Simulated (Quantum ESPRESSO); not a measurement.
```cif
data_cdbr2
_symmetry_space_group_name_H-M 'P 1'
_symmetry_Int_Tables_number 1
_cell_length_a 3.9500
_cell_length_b 3.9500
_cell_length_c 24.3350
_cell_angle_alpha 90.000
_cell_angle_beta 90.000
_cell_angle_gamma 120.000
_cell_volume 328.82
loop_
_atom_site_label
_atom_site_type_symbol
_atom_site_fract_x
_atom_site_fract_y
_atom_site_fract_z
_atom_site_occupancy
Br1 Br 0.00000 0.00000 0.69193 1
Cd2 Cd 0.33333 0.66667 0.62770 1
Br3 Br 0.66667 0.33333 0.56371 1
Br4 Br 0.33333 0.66667 0.43629 1
Cd5 Cd 0.66667 0.33333 0.37230 1
Br6 Br 0.00000 0.00000 0.30807 1
_calc_subject 'Bands by layer and vacuum level of bilayer T-CdBr2'
_calc_method 'DFT, PBEsol, plane waves, ultrasoft GBRV pseudopotentials, scalar-relativistic'
_calc_program 'Quantum ESPRESSO 7.5'
_calc_settings_of_one_run 'cutoff 544.2 eV, 12×12×1 k-mesh, fd occupations, smearing width 0.02 eV, gbrv-pbesol-1.5, 37 bands, spectral half width 0.1 eV, supercell matrix ([1, 0, 0], [0, 1, 0], [0, 0, 1]), primitive lattice ([3.95, 0.0, 0.0], [-1.975, 3.420799, 0.0], [0.0, 0.0, 24.334997]) Å, weights of the smooth orbitals' plane-wave coefficients, renormalised'
_calc_notes 'Spin–orbit coupling is left out, which matters for the heavy atoms here. The affinity uses the Kohn–Sham gap, which is too small, so the true affinity is lower and the true ionisation potential usually higher.'
_calc_ionisation_potential '7.13 eV'
_calc_electron_affinity_kohn_sham '4.09 eV'
```

Measured cost of this study's runs, whether or not they are used above (CdBr2, 6 atoms, cutoff 544.2 eV), on shared hosts:

| program | run | level | k-mesh | hardware | wall time |
| --- | --- | --- | --- | --- | --- |
| Quantum ESPRESSO's pw.x | relaxation of atoms | PBEsol+D3(BJ) | 6×6×1 | 4 MPI ranks of Intel Xeon at 2.50GHz (Skylake/Cascade Lake) | 5.8 min |
| Quantum ESPRESSO's pw.x | SCF | PBEsol | 12×12×1 | 4 MPI ranks of Intel Xeon at 2.50GHz (Skylake/Cascade Lake) | 3.5 min |
| Quantum ESPRESSO's pp.x and average.x | post-processing | PBEsol | 12×12×1 | 1 thread of Intel Xeon at 2.50GHz (Skylake/Cascade Lake) | 6.9 s |
| Quantum ESPRESSO's pw.x | bands at fixed density | PBEsol | – | 4 MPI ranks of Intel Xeon at 2.50GHz (Skylake/Cascade Lake) | 5.8 min |

Each time is that of one step. Some steps read the files of earlier runs, which need not all be listed here.

[Logs are printed without paths, hosts, clocks, repeated set-up lines and the standing remarks that a program may print on its own settings, such as how far it seeks lower states.]

[Hosts, paths, dates, database ids (printed as entryN), source tags and the programs' standing remarks are cut or masked in the printed files.]

[Maps of the electrostatic potential energy from the unnamed code leave out the sawtooth potential of an applied field or a dipole correction, so their vacuum need not be flat; work functions include it.]
